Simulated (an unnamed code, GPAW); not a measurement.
InP (F-43m):

Space group F-43m (No. 216). a = 5.861 Å, b = 5.861 Å, c = 5.861 Å, α = 90.00°, β = 90.00°, γ = 90.00°
| atom | site | symmetry | x | y | z |
| --- | --- | --- | --- | --- | --- |
| In | 4a | -43m | 0.0000 | 0.0000 | 0.0000 |
| P | 4c | -43m | 0.2500 | 0.2500 | 0.2500 |

Task: How large are the leading components of χ(2) far below the gap, by density functional theory with PBE, without spin-orbit coupling?

Result: By program:

```tsv
component	GPAW, PBE, without local fields, mesh 10×10×10 (pm/V)	unnamed code, PBE, with local fields (pm/V)
xyz	184.2	214.3
```

Sizes are given without sign. The space group F-43m has no centre of inversion. The columns differ in physics, since local fields as a rule lower χ(2), and sums over mesh points converge slowly, so differences of tens of per cent are common.

Wall times in the study that this comes from, which may hold more runs than are used here (PBE, InP, 2 atoms), on shared hosts:

| program | run | k-mesh | cutoff | hardware | wall time |
| --- | --- | --- | --- | --- | --- |
| unnamed code | SCF and bands | 7×7×7 | 420 eV | 4 threads of Arm Neoverse V1 | 1.1 s |
| unnamed code | dielectric response | 7×7×7 | 420 eV | 4 threads of Arm Neoverse V1 | 76 s |

Each time is that of one step. Some steps read the files of earlier runs, which need not all be listed here.

[Logs are printed without paths, hosts, clocks, repeated set-up lines and the standing remarks that a program may print on its own settings, such as how far it seeks lower states.]
